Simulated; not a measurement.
An input for the program (MgSiP2 (I-42d)):

```yaml
crystal:
  lattice:
    - [-2.8605, 2.8605, 5.0475]
    - [2.8605, -2.8605, 5.0475]
    - [2.8605, 2.8605, -5.0475]
  atoms:
    - { symbol: Mg, position: [0.5, 0.5, 0.0] }
    - { symbol: Mg, position: [0.25, 0.75, 0.5] }
    - { symbol: Si, position: [0.0, 0.0, 0.0] }
    - { symbol: Si, position: [0.75, 0.25, 0.5] }
    - { symbol: P, position: [0.375, 0.3328759086, 0.4578759086] }
    - { symbol: P, position: [0.6671240914, 0.125, 1.0421240914] }
    - { symbol: P, position: [0.875, 0.9171240914, 0.5421240914] }
    - { symbol: P, position: [0.0828759086, 0.625, -0.0421240914] }
kpoints:
  mp_grid: { grid: [4, 4, 4] }
hamiltonian:
  xc: lda
  pseudopotentials: { kind: paw, paw: { folder: soft_1 }, xc_functional: pbe }
scf:
  occupations: { method: fixed }
gw:
  n_empty_bands: 982
  ecut_chi: 190.0
  qp_bands: [v2, c2]
  qp_kpoints: band_edges
  screening: { model: contour_deformation }
```

```sh
dft run input.yaml --threads 24 --pin off --max-ram 110592MiB --backend cuda --events-out ev --progress --plain --runs-dir out --devices 1 --max-vram 157GiB
```

How long will it take on 1 × NVIDIA GB200 with 24 threads of Arm Neoverse V2, shared host, and how much memory?

It took 27 s; on shared hardware allow 14 s to 55 s. Peak host memory was 3.8 GiB. The sizes that set the cost: 3249 plane waves a state, 13 irreducible k points, 1006 bands summed, 1023 plane waves in the screening and 8 SCF cycles.

The screening grows as filled bands × empty bands × pairs of k points, times the square of the screening basis for the matrix.

[Paths, hosts, dates, memory and timing lines, banners, echoed tables and standing remarks are left out of the program output.]

[Logs are printed without paths, hosts, clocks, repeated set-up lines and the standing remarks that a program may print on its own settings, such as how far it seeks lower states.]

[Runs of the session that timed out or met a known fault of the program may be left out.]

[Cells called generated may have been cut or substituted from an entry of the Crystallography Open Database or the Materials Project.]

[Hosts, paths, dates, database ids (printed as entryN), source tags and the programs' standing remarks are cut or masked in the printed files.]
